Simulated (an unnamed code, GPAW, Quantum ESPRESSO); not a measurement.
# SrBi2O6: valence-band photoemission, part 3 of 9

Aim: the valence spectrum of SrBi2O6 from He I to hard X-rays, and which orbitals make each feature.

unnamed code, Quantum ESPRESSO 7.5 and GPAW 26.7.0; DFT, PBE, plane-wave PAW, default files, scalar-relativistic (the session's first sound run).

So far. Step 2 (Self-consistent run, DOS and bands): At this lattice the functional leaves a pressure of 5.0 GPa, which widens the bands against the functional's own equilibrium. Step 3 (With spin–orbit coupling): At this level the gap is 1.55 eV on the path.

## (4) With PBEsol

This step: DFT, PBEsol, plane-wave PAW, default files, scalar-relativistic (unnamed code).

The run is repeated with PBEsol on the same cell, to see how much the levels hang on the functional.

Contents of input.yaml:

```yaml
crystal:
  lattice:
    - [5.5406, 0.0, 0.0]
    - [-2.7703, 4.7983003522, 0.0]
    - [0.0, 0.0, 5.34]
  atoms:
    - { symbol: Bi, position: [0.6666666667, 0.3333333333, 0.5] }
    - { symbol: Bi, position: [0.3333333333, 0.6666666667, 0.5] }
    - { symbol: Sr, position: [0.0, 0.0, 0.0] }
    - { symbol: O, position: [0.6278, 0.6278, 0.7236] }
    - { symbol: O, position: [0.3722, 0.0, 0.7236] }
    - { symbol: O, position: [0.0, 0.3722, 0.7236] }
    - { symbol: O, position: [0.3722, 0.3722, 0.2764] }
    - { symbol: O, position: [0.0, 0.6278, 0.2764] }
    - { symbol: O, position: [0.6278, 0.0, 0.2764] }
kpoints:
  mp_grid: { grid: [6, 6, 4] }
  band_path:
    path:
      - [[0.0, 0.0, 0.0], [0.5, 0.0, 0.0], [0.333333, 0.333333, 0.0], [0.0, 0.0, 0.0], [0.0, 0.0, 0.5], [0.5, 0.0, 0.5], [0.333333, 0.333333, 0.5], [0.0, 0.0, 0.5]]
      - [[0.5, 0.0, 0.5], [0.5, 0.0, 0.0]]
      - [[0.333333, 0.333333, 0.5], [0.333333, 0.333333, 0.0]]
    npoints: 10
scf:
  occupations: { method: fermi_dirac, width: 0.02 }
  n_extra_bands: 22
hamiltonian:
  xc: pbesol
  pseudopotentials: { kind: paw }
output:
  forces: true
  stress: true
  dos:
    projected: true
    de: 0.05
    e_range: [-30, 12]
    nscf_kmesh: { grid: [12, 12, 8] }
  fatbands: true
```

Run with:

```sh
$ dft run input.yaml --threads 4 --pin off --max-ram 12288MiB --backend cpu --events-out ev --progress --plain --runs-dir out
```

Numbers of over 12 decimals in the logs are rounded to 6 here.

Log:

```text
[...]
Crystal: 9 atoms, lattice volume = 141.966 Å³
Basis set: ecut = 420 eV, 2777 PW (Γ), exchange–correlation on 80×80×72 points (8 copies of the dense FFT grid, shifted against one another)
Bands: 60, of which v1, the nominal top of the filled ones, is band 38 counted from 1 (37 counted from 0)
Symmetry: 12 space group operations
[...]
k-points: 24 of 144
[...]
SCF iter   1: F=—  HF=-31338.772785 eV  |F-HF|=—  |Δ(HF+E_count)|=         —  Δρ=1.22e-2  dr2=1.76e-1  ethr=1.77e-3  ⟨swp⟩=6.9  Hψ=7313  notcnv=0  defer=141
[...]
SCF iter   7: F=-31338.729307 eV  HF=-31338.729307 eV  |F-HF|=1.19e-8  |Δ(HF+E_count)|=   5.11e-7  Δρ=2.16e-6  dr2=9.01e-9  ethr=1.32e-10  ⟨swp⟩=12.9  Hψ=8579  notcnv=0
SCF 1 converged in 7 iterations: F = -31338.729307 eV  dr2 = 9.01e-9
[...]
SCF converged after 7 iterations
Free energy (F): -31338.729307 eV
[...]
Internal energy: -31338.729307 eV  (E = F + TS)
E sigma→0 (E₀):  -31338.729307 eV
Fermi energy:    6.950482 eV
[...]
--- Forces (eV/Å), atoms counted from 1 ---
  atom   1  Bi     0.00000000    -0.00000000    -0.00000000
  atom   2  Bi     0.00000000     0.00000000     0.00000000
  atom   3  Sr     0.00000000    -0.00000000     0.00000000
  atom   4  O      0.00951453     0.01647964    -0.13560621
  atom   5  O     -0.01902905     0.00000000    -0.13560621
  atom   6  O      0.00951453    -0.01647964    -0.13560621
  atom   7  O     -0.00951453    -0.01647964     0.13560621
  atom   8  O     -0.00951453     0.01647964     0.13560621
  atom   9  O      0.01902905     0.00000000     0.13560621
  max |Σ_I F_I| component: 5.55e-17 eV/Å
--- Stress (GPa, compression-positive) ---
        1.267031      -0.000000      -0.000000
       -0.000000       1.267031       0.000000
       -0.000000       0.000000      -0.295410
  P = ⅓ Tr σ = 0.7462 GPa (7.462 kbar)
--- Band table (eV; the first three rows and the last of 24) ---
  k-point 0: bands = [... 34 lower, 5.8688, 5.9093, 5.9854, 5.9854, 7.6265, 9.6187, 12.7282, 13.8616, ... 18 higher]
  k-point 1: bands = [... 34 lower, 5.9101, 5.9101, 6.0222, 6.0222, 8.1385, 9.7755, 12.3831, 14.0218, ... 18 higher]
  k-point 2: bands = [... 34 lower, 5.8143, 5.8143, 6.1155, 6.1155, 8.5626, 9.9307, 12.0912, 14.2471, ... 18 higher]
  k-point 23: bands = [... 34 lower, 5.7233, 5.8127, 5.8127, 6.2362, 9.1359, 9.1359, 13.3307, 13.3307, ... 18 higher]
```

Elapsed: 14 s, on 4 threads of AMD EPYC 9R14 (Zen 4), shared host; peak memory 0.95 GiB.

Numbers from this step:

* free energy: -31338.7293 eV
* Fermi energy: 6.950 eV
* pressure: 0.7462 GPa
* gap on the k-mesh: 1.390 eV
* share of occupied states in no projected shell: 0.0069 of the occupied states in the window
* gap on the path: 1.460 eV
* least direct gap on the path: 1.641 eV
* valence top on path: -0.0693 eV

The electronic bands at the labelled points (eV, zero at the valence-band maximum; v1 is the highest filled band, c1 the lowest empty one):

```csv
point,v4,v3,v2,v1,c1,c2,c3
Γ,-0.37,-0.33,-0.25,-0.25,1.39,3.38,6.49
halfway,-0.51,-0.25,-0.22,-0.08,2.14,3.31,6.86
M,-0.42,-0.37,-0.17,-0.14,2.88,3.04,6.63
halfway,-0.46,-0.34,-0.15,-0.15,2.90,3.04,6.73
K,-0.48,-0.24,-0.24,-0.13,2.98,2.98,6.94
halfway,-0.59,-0.28,-0.16,-0.08,2.29,3.29,6.95
Γ,-0.37,-0.33,-0.25,-0.25,1.39,3.38,6.49
halfway,-0.33,-0.33,-0.21,-0.21,1.90,3.54,6.15
A,-0.42,-0.42,-0.12,-0.12,2.33,3.69,5.86
halfway,-0.52,-0.41,-0.21,-0.15,2.48,3.52,6.52
L,-0.48,-0.28,-0.25,-0.19,2.70,3.22,7.04
halfway,-0.51,-0.27,-0.22,-0.18,2.77,3.15,6.96
H,-0.56,-0.23,-0.23,-0.17,2.96,2.96,6.84
halfway,-0.54,-0.37,-0.21,-0.15,2.52,3.46,6.61
A,-0.42,-0.42,-0.12,-0.12,2.33,3.69,5.86
jump to L,-0.48,-0.28,-0.25,-0.19,2.70,3.22,7.04
halfway,-0.52,-0.39,-0.23,-0.07,2.79,3.13,6.93
M,-0.42,-0.37,-0.17,-0.14,2.88,3.04,6.63
jump to H,-0.56,-0.23,-0.23,-0.17,2.96,2.96,6.84
halfway,-0.41,-0.28,-0.14,-0.14,3.03,3.03,6.67
K,-0.48,-0.24,-0.24,-0.13,2.98,2.98,6.94
```

Of the projections kept (Bi s, Bi p, Sr s, O s, O p, not projected), the largest for each band there; the rest of the weight can lie on other orbitals:

```csv
point,v4,v3,v2,v1,c1,c2,c3
Γ,O p 0.98,O p 0.96,O p 0.97,O p 0.97,O p 0.48,O p 0.65,Bi p 0.70
M,O p 0.97,O p 0.96,O p 0.98,O p 0.98,O p 0.65,O p 0.64,Bi p 0.38
K,O p 0.98,O p 0.97,O p 0.97,O p 0.98,O p 0.64,O p 0.64,Bi p 0.61
Γ,O p 0.98,O p 0.96,O p 0.97,O p 0.97,O p 0.48,O p 0.65,Bi p 0.70
A,O p 0.98,O p 0.98,O p 0.98,O p 0.98,O p 0.63,O p 0.67,Bi p 0.54
L,O p 0.97,O p 0.98,O p 0.98,O p 0.98,O p 0.63,O p 0.66,Bi p 0.61
```

The two runs compared:

| quantity | this run | base run | difference |
| --- | --- | --- | --- |
| gap on the path (eV) | 1.4596 | 1.516 | -0.0564 |
| least direct gap on the path (eV) | 1.6411 | 1.6906 | -0.0495 |
| gap on the k-mesh (eV) | 1.3903 | 1.4478 | -0.0575 |

One result that differs is the gap on the k-mesh, 1.39 eV against 1.45 eV.

At this level the gap is 1.46 eV on the path.

(Continued in part 4 of 9.)

[Logs are printed without paths, hosts, clocks, repeated set-up lines and the standing remarks that a program may print on its own settings, such as how far it seeks lower states.]

[Hosts, paths, dates, database ids (printed as entryN), source tags and the programs' standing remarks are cut or masked in the printed files.]

[Maps of the electrostatic potential energy from the unnamed code leave out the sawtooth potential of an applied field or a dipole correction, so their vacuum need not be flat; work functions include it.]

[Peak lists hold at most the 14 tallest peaks of each spectrum; further lines can be left out.]
